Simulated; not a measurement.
# ZnS (F-43m): V_Zn-H1, q = 0, part 2 of 2

Wanted: the geometry of V_Zn-H1 at charge 0 in ZnS (F-43m), and the states that it brings. We take a cell of 64 host atoms with 1 Zn taken out and 1 H put in.

Plane-wave PAW DFT, LDA; relaxation and single points of a defect supercell.

So far. Step 2 (Geometry, LDA): Neighbours of the added atoms: H64: S8 1.38, S46 2.69, S31 2.69 Å.

### Step 3. Single point

Level of this step: plane-wave PAW DFT, LDA; single point of a neutral defect supercell on the structure relaxed with LDA.

The relaxed structure is kept and the sampling changed to a 2×2×2 shifted mesh. This run also reports how far each state near the gap is spread, and the spin density at the nuclei.

The sampling is now a 2×2×2 shifted mesh.

The input, q0_M1.point/input.yaml:

```yaml
crystal:
  checkpoint: "../q0_M1.relax_smeared.run"
  host: checkpoint
basis:
  ecutwfc: 420
  xc_grid: 2
hamiltonian:
  xc: lda
kpoints:
  mp_grid: { grid: [2, 2, 2], shift: [0.5, 0.5, 0.5] }
magnetization:
  spin_polarized: true
  initial_magnetization: 1
  spin_locking: { lock_magnetization: hard }
scf:
  occupations: { method: fermi_dirac, width: 0.01 }
  max_iter: 100
output:
  forces: true
  eigenvalues: true
  charged_corrections:
    epsilon: 6.09
    static_epsilon: 8.64
    defect_position: [0.5, 0.5, 0.5]
  eigenstates: { localisation: true }
  populations: true
  efg: {}
  band_densities: [{ bands: [v1, v1] }, { bands: [c1, c1] }]
  write_density: true
  write_potential: true
  volumetric_format: npy
checkpoint:
  write: "../q0_M1.point.run"
  compress: false
  write_wavefunctions: false
  write_every: 100000
```

On the command line:

```bash
> dft run input.yaml --threads 4 --pin off --max-ram 7536MiB --backend cpu --events-out ev --progress --plain --runs-dir out
```

Numbers of over 12 decimals in the logs are rounded to 6 here.

Output:

```text
[...]
crystal.checkpoint: the structure is that of <dir>, a `relax` run, at its step 5: its result, under lda at a charge of 0 e; 64 atoms read, 0 with a starting moment; no density is read with it (checkpoint.read); crystal.structure_sha256 for this input is
[...]
Crystal: 64 atoms, lattice volume = 1188.795 Å³
Basis set: ecut = 420 eV, 23127 PW (Γ), exchange–correlation on 144×144×144 points (8 copies of the dense FFT grid, shifted against one another)
Bands: 347, of which v1, the nominal top of the filled ones, is band 283 counted from 1 (282 counted from 0)
Symmetry: 1 space group operations
[...]
k-points: 4 of 8 (time reversal used)
[...]
Starting moments: Σ|m| = 1 μB on 64 of 64 sites
[...]
SCF iter  11: F=-128524.506314 eV  HF=-128524.506314 eV  |F-HF|=9.53e-8  |Δ(HF+E_count)|=   1.94e-8  Δρ=1.52e-6 (↑1.41e-6 ↓1.52e-6)  dr2=8.77e-8  dr2_m=2.93e-10  M=1.000 μB ∫|m|=1.041 μB  ethr=1.77e-11  ⟨swp⟩=18.9  Hψ=24807  notcnv=0
SCF 1 converged in 11 iterations: F = -128524.506314 eV  dr2 = 8.77e-8
[...]
SCF converged after 11 iterations
[...]
Magnetization: 1.0000 μB (283.0000 up, 282.0000 down)
Absolute magnetization: 1.0425 μB (∫|ρ↑−ρ↓|, with the PAW one-centre terms)
[...]
Per-site moments (μB) at R_I (Å): [(0.00292964, 0.944638), (0.00278873, 0.942125), (0.00278545, 0.942098), [... 61 left out ...]
Free energy (F): -128524.506314 eV
[...]
Internal energy: -128524.500182 eV  (E = F + TS)
E sigma→0 (E₀):  -128524.503248 eV
Entropy (-TS):   -0.006132 eV (-0.096 meV/atom)
Fermi energy:    6.068053 (↑ 7.576226, ↓ 6.066900) eV
[...]
--- Forces (eV/Å), atoms counted from 1 ---
  atom   1  Zn     0.00231765     0.00181255    -0.00244031
  atom   2  Zn     0.01184500    -0.00127247     0.00090967
  [... 5 atoms left out ...]
  atom   8  S     -0.02975606    -0.02937308     0.02787085
  [... 18 atoms left out ...]
  atom  27  Zn    -0.02220996     0.01893277     0.03803458
  atom  28  Zn    -0.02273798    -0.03848870    -0.01934911
  [... 2 atoms left out ...]
  atom  31  S      0.05408641    -0.01617217     0.01685804
  [... 14 atoms left out ...]
  atom  46  S     -0.01713138    -0.01633961    -0.05321405
  [... 6 atoms left out ...]
  atom  53  S     -0.01712955     0.05330354     0.01750670
  [... 3 atoms left out ...]
  atom  57  Zn     0.02455850     0.01911378    -0.01899419
  atom  58  Zn     0.01974604     0.01927783    -0.02493978
  atom  59  Zn     0.01909870     0.02477498    -0.01896019
  [... 4 atoms left out ...]
  atom  64  H      0.04629860     0.04549116    -0.04732627
  max |Σ_I F_I| component: 1.52e-5 eV/Å
--- PAW observables at the nuclei: V_zz in 10²¹ V/m², potentials from the cell's mean, atoms counted from 1 ---
  [... 14 lines on atoms farther from the defect left out ...]
  atom   8  S  V_zz =    +9.211879   η = 0.0005   by run symmetry: allowed
            electrostatic potential = -1632.961193 V   contact ρ = 19601.471103 e/Å³   contact ρ_s (e/Å³): all electrons -0.004359, valence +0.002106
  [... 36 lines on atoms farther from the defect left out ...]
  atom  27  Zn V_zz =    -2.492540   η = 0.1056   by run symmetry: allowed
[...]
atom  28  Zn V_zz =    -2.501037   η = 0.1061   by run symmetry: allowed
[...]
atom  31  S  V_zz =    -3.553764   η = 0.2907   by run symmetry: allowed
[...]
atom  46  S  V_zz =    -3.560379   η = 0.2914   by run symmetry: allowed
[...]
atom  53  S  V_zz =    -3.548530   η = 0.2908   by run symmetry: allowed
[...]
atom  57  Zn V_zz =    -2.780403   η = 0.2053   by run symmetry: allowed
[...]
atom  58  Zn V_zz =    -2.781560   η = 0.2065   by run symmetry: allowed
[...]
atom  59  Zn V_zz =    -2.777879   η = 0.2056   by run symmetry: allowed
[...]
atom  64  H  V_zz =    +1.653066   η = 0.0002   by run symmetry: allowed
[...]
--- Band table (eV; the first three rows and the last of 8) ---
[...]
[... further k-points left out ...]
--- Löwdin populations: 64 sites ---
  site symbol       q [e]    m [muB]
     0     Zn     10.7243     0.0015
     1     Zn     10.7246     0.0013
  [... 5 atoms left out ...]
     7      S      6.6248     0.0120
  [... 18 atoms left out ...]
    26     Zn     10.7276     0.0035
    27     Zn     10.7276     0.0035
  [... 2 atoms left out ...]
    30      S      6.9738     0.1159
  [... 14 atoms left out ...]
    45      S      6.9738     0.1154
  [... 6 atoms left out ...]
    52      S      6.9737     0.1163
  [... 3 atoms left out ...]
    56     Zn     10.7273     0.0026
    57     Zn     10.7273     0.0026
    58     Zn     10.7272     0.0026
  [... 4 atoms left out ...]
    63      H      0.8260    -0.0006
  spilling = 0.011908 (of n_electrons = 565.000000)
--- Band densities, each state counted as filled ---
  window                                       electrons  max residual (eV)  cut levels
  bands: [v1, v1]                    1.000000 + 1.000000             3.4e-8           2
  bands: [c1, c1]                    1.000000 + 1.000000             1.3e-4           0
```

The job ended after 5.4 min (4 threads of Arm Neoverse V2, shared host; peak memory 5 GiB; 21 min of CPU time).

Under LDA at a 2×2×2 shifted mesh the largest force component on this structure is 0.05 eV/Å.

States next to the filling edge at the first k-point, on the run's own zero (eigenstates.tsv). The participation number counts the atoms that a state is spread over, of 64; bands count from 0.

| spin | band | energy (eV) | occupation | participation | largest share on | share |
| --- | --- | --- | --- | --- | --- | --- |
| down | 275 | 5.354 | 1.00 | 40.1 | S24 | 0.05 |
| down | 276 | 5.416 | 1.00 | 35.4 | S22 | 0.07 |
| down | 277 | 5.416 | 1.00 | 35.4 | S13 | 0.07 |
| down | 278 | 5.595 | 1.00 | 42.7 | S16 | 0.04 |
| down | 279 | 5.713 | 1.00 | 28.6 | S46 | 0.12 |
| down | 280 | 5.713 | 1.00 | 28.6 | S53 | 0.11 |
| down | 281 | 6.085 | 0.13 | 21.6 | S46 | 0.15 |
| down | 282 | 6.086 | 0.13 | 21.5 | S53 | 0.15 |
| down | 283 | 9.127 | 0.00 | 61.0 | Zn19 | 0.02 |
| down | 284 | 9.430 | 0.00 | 58.9 | S8 | 0.03 |
| down | 285 | 9.613 | 0.00 | 58.1 | Zn1 | 0.03 |
| up | 277 | 5.390 | 1.00 | 37.2 | S13 | 0.06 |
| up | 278 | 5.572 | 1.00 | 42.9 | S16 | 0.04 |
| up | 279 | 5.668 | 1.00 | 29.8 | S46 | 0.11 |
| up | 280 | 5.669 | 1.00 | 29.8 | S53 | 0.10 |
| up | 281 | 6.031 | 1.00 | 28.0 | S46 | 0.12 |
| up | 282 | 6.032 | 1.00 | 27.9 | S53 | 0.12 |
| up | 283 | 9.119 | 0.00 | 61.2 | Zn19 | 0.02 |
| up | 284 | 9.424 | 0.00 | 59.1 | S8 | 0.03 |
| up | 285 | 9.607 | 0.00 | 58.2 | Zn1 | 0.03 |
| up | 286 | 9.662 | 0.00 | 60.3 | Zn36 | 0.02 |
| up | 287 | 9.662 | 0.00 | 60.3 | Zn35 | 0.02 |

Valence electrons by atom (Löwdin), nearest atoms first, with the excess over far atoms of the same element, which can also hold differences between inequivalent host sites (the log counts sites from 0):

```csv
atom,distance from the centre (Å),electrons,excess
H64,1.01,0.826,-
S31,2.18,6.974,-0.073
S53,2.18,6.974,-0.073
S46,2.19,6.974,-0.073
S8,2.40,6.625,-0.422
Zn57,3.66,10.727,0.002
Zn59,3.67,10.727,0.002
Zn58,3.67,10.727,0.002
```

The largest moments in the atoms' spheres: S53 0.07, S31 0.07, S46 0.07, S55 0.02, S54 0.02, S29 0.02 μB.

Contact couplings A = (2/3) μ0 ge μB gN μN ρs / (2S h), for each element's most abundant magnetic isotope:

```csv
atom,isotope,distance from the centre (Å),contact spin density (e/Å³),A (MHz)
S53,33S,2.18,0.163,8.3
S31,33S,2.18,0.162,8.3
S46,33S,2.19,0.162,8.2
Zn59,67Zn,3.67,-0.0890,-3.7
Zn57,67Zn,3.66,-0.0888,-3.7
Zn58,67Zn,3.67,-0.0886,-3.7
Zn50,67Zn,3.69,-0.0801,-3.3
Zn51,67Zn,3.69,-0.0801,-3.3
Zn28,67Zn,3.68,-0.0800,-3.3
Zn27,67Zn,3.69,-0.0799,-3.3
```

Spin density in the ac plane at fractional y = 0.500, through the centre, with atoms of Zn within 0.45 Å of it.

Ten even steps from '_' (-0.03 × 1e-2 e/Å³) to '@' (2.02 × 1e-2 e/Å³), each cell a mean:
```
--__________________________....__________________________..
____________________________________________________________
____________________________________________________________
____________________________________________________________
____________________________________________________________
____________..##**________________________..##==____________
______________==++..______________________::++::____________
____________________________________________________________
______________________......______..::..____________________
______________________..::..____..::::::____________________
______________________......______......____________________
--________________________________________________________..
..________________________________________________________..
________________________________....::..____________________
________________________________..::::..____________________
____________________________________________________________
__________________________________________..::______________
______________::..________________________::@@++____________
______________....__________________________--::____________
____________________________________________________________
____________________________________________________________
____________________________________________________________
____________________________________________________________
++..________________________..--__________________________--
```
Columns run along a (10.6 Å), rows up along c (10.6 Å). Atoms in or near the plane, at fractional coordinates: Zn at (0.00, 0.00), Zn at (0.25, 0.25), Zn at (0.00, 0.50), Zn at (0.26, 0.75), Zn at (0.50, 0.00), Zn at (0.75, 0.26), Zn at (0.75, 0.74).

Electrostatic potential energy in the ac plane at fractional y = 0.500, through the centre, with atoms of Zn within 0.45 Å of it. With pseudopotentials it is smooth inside the atoms' cores, unlike the true potential.

Ten even steps from '_' (-34 eV) to '@' (12 eV), each cell a mean:
```
__..++%%@@@@@@@@@@@@@@@@%%--____..++%%@@@@@@@@@@@@@@@@##--__
==++%%@@@@@@@@@@@@@@@@@@%%##====++%%@@@@@@@@@@@@@@@@@@%%##==
%%@@@@@@@@@@@@@@@@@@@@@@@@@@%%%%@@@@@@@@@@@@@@@@@@@@@@@@@@%%
@@@@@@@@@@@@%%####%%@@@@@@@@@@@@@@@@@@@@@@%%%%%%%%@@@@@@@@@@
@@@@@@@@@@##==::::++%%@@@@@@@@@@@@@@@@@@##--::--**%%@@@@@@@@
@@@@@@@@@@++..____..**@@@@@@@@@@@@@@@@%%==______--##@@@@@@@@
@@@@@@@@@@**::____::**@@@@@@@@@@@@@@@@%%++..____--%%@@@@@@@@
@@@@@@@@@@%%**====**%%@@@@@@@@@@@@@@@@@@##++--==##%%@@@@@@@@
@@@@@@@@@@@@@@%%%%@@@@@@@@@@@@@@@@@@@@@@@@%%%%%%@@@@@@@@@@@@
##%%%%@@@@@@@@@@@@@@@@@@@@@@@@@@@@@@@@@@@@@@@@@@@@@@@@@@%%##
..--**%%@@@@@@@@@@@@@@@@@@@@@@@@@@@@@@@@@@@@@@@@@@@@@@%%++::
____==%%@@@@@@@@@@@@@@@@@@@@@@@@@@@@@@@@@@@@@@@@@@@@@@##::__
__..++%%@@@@@@@@@@@@@@@@@@%%@@@@@@@@@@@@@@@@@@@@@@@@@@##--__
==**%%@@@@@@@@@@@@@@@@@@@@%%@@@@@@@@@@@@@@@@@@@@@@@@@@%%##++
%%@@@@@@@@@@@@@@@@@@@@@@@@@@@@@@@@@@@@@@@@@@@@@@@@@@@@@@@@@@
@@@@@@@@@@%%%%####%%@@@@@@@@@@@@@@@@@@@@%%##**##%%@@@@@@@@@@
@@@@@@@@@@##--::::++%%@@@@@@@@@@@@@@@@%%**--..::==%%@@@@@@@@
@@@@@@@@%%==______::##@@@@@@@@@@@@@@@@%%==______::##@@@@@@@@
@@@@@@@@%%++..____--##@@@@@@@@@@@@@@@@%%++..__..--%%@@@@@@@@
@@@@@@@@@@%%++====##%%@@@@@@@@@@@@@@@@@@%%**++++##@@@@@@@@@@
@@@@@@@@@@@@%%%%%%@@@@@@@@@@@@@@@@@@@@@@@@@@@@@@@@@@@@@@@@@@
##%%%%@@@@@@@@@@@@@@@@@@@@%%####%%%%@@@@@@@@@@@@@@@@@@@@%%##
..--##%%@@@@@@@@@@@@@@@@%%++::..--##%%@@@@@@@@@@@@@@@@%%++::
____==%%@@@@@@@@@@@@@@@@##::______==%%@@@@@@@@@@@@@@@@##::__
```
Columns run along a (10.6 Å; values clipped at the 3rd and 97th percentile), rows up along c (10.6 Å). Atoms in or near the plane, at fractional coordinates: Zn at (0.00, 0.00), Zn at (0.25, 0.25), Zn at (0.00, 0.50), Zn at (0.26, 0.75), Zn at (0.50, 0.00), Zn at (0.75, 0.26), Zn at (0.75, 0.74).

Valence density in the ac plane at fractional y = 0.500, through the centre, with atoms of Zn within 0.45 Å of it. It is the smooth field of the valence electrons, not physical close to the nuclei.

Values in e/Å³, 13 rows by 16 columns, each cell a mean:
```
 6  0  0  0  0  0  0  3  6  0  0  0  0  0  0  3
 0  0  0  0  0  0  0  0  0  0  0  0  0  0  0  0
 0  0  0  2  5  0  0  0  0  0  0  3  4  0  0  0
 0  0  0  4 12  1  0  0  0  0  0  8 10  0  0  0
 0  0  0  0  0  0  0  0  0  0  0  0  0  0  0  0
 2  0  0  0  0  0  0  0  0  0  0  0  0  0  0  1
14  1  0  0  0  0  0  0  0  0  0  0  0  0  0  7
 1  0  0  0  0  0  0  0  0  0  0  0  0  0  0  0
 0  0  0  0  1  0  0  0  0  0  0  1  1  0  0  0
 0  0  0  8 12  1  0  0  0  0  0  8 13  1  0  0
 0  0  0  1  2  0  0  0  0  0  0  1  1  0  0  0
 0  0  0  0  0  0  0  0  0  0  0  0  0  0  0  0
11  1  0  0  0  0  0  5 11  1  0  0  0  0  0  5
```
Columns run along a (10.6 Å), rows up along c (10.6 Å). Atoms in or near the plane, at fractional coordinates: Zn at (0.00, 0.00), Zn at (0.25, 0.25), Zn at (0.00, 0.50), Zn at (0.26, 0.75), Zn at (0.50, 0.00), Zn at (0.75, 0.26), Zn at (0.75, 0.74).

From the caveats of place-levels on the LDA run of this state at a 2×2×2 shifted mesh, each cut to its opening words:

- charge 0 (1 μB): its displacements don't fall off away from the defect: farther atoms stand 0.011 Å off the host's places

### Step 4. Summary of results

```json
{
 "charge": "0",
 "total moment": "1.00 μB, locked in the input",
 "energy gained in the first finished relaxation of this state as set up": "1.09 eV, from the start as set up",
 "largest displacement from the places given at the start": "0.11 Å",
 "atoms nearest to the centre": "H 1.01, S 2.18, S 2.18, S 2.19, S 2.40, Zn 3.66, Zn 3.67, Zn 3.67, Zn 3.68, Zn 3.69, Zn 3.69, Zn 3.69, Zn 3.69, Zn 3.69 Å",
 "states at the filling edge": "filled in part",
 "largest moment in an atom's sphere": "0.07 μB on S53; 2 others come within a tenth of that"
}
```

In words: At charge 0 the cell relaxes by 1.09 eV from its start (a figure that depends in part on that start) in its first finished relaxation; after the last one (LDA) atoms stand up to 0.11 Å from the places given at the start. place-levels (LDA) holds charge 0 at 1 μB, and puts (0/−1) at 0.17 eV above the valence top, with a gap of 2.13 eV. The energy fell by 1.089 eV from the randomly displaced start; against the sites as typed, S46 ends farthest off, by 0.11 Å, once the mean shift is taken out. Under LDA at a 2×2×2 shifted mesh, some levels at the filling edge are filled in part, under a smearing of 0.01 eV. Under LDA the spin or a carrier reads as spread out; as far as it is, those hyperfine couplings shrink as the cell grows and aren't those of a centre alone. Limits: LDA makes the gap too small and tends to spread out bound carriers.

[Logs are printed without paths, hosts, clocks, repeated set-up lines and the standing remarks that a program may print on its own settings, such as how far it seeks lower states.]

[Hosts, paths, dates, database ids (printed as entryN), source tags and the programs' standing remarks are cut or masked in the printed files.]

[A defect's name tells the site on which it was built; relaxed atoms can leave that site.]

[For some hosts the program warned that the k-mesh of the response run may be too coarse for force constants and the static dielectric constant; such warnings are not shown here.]
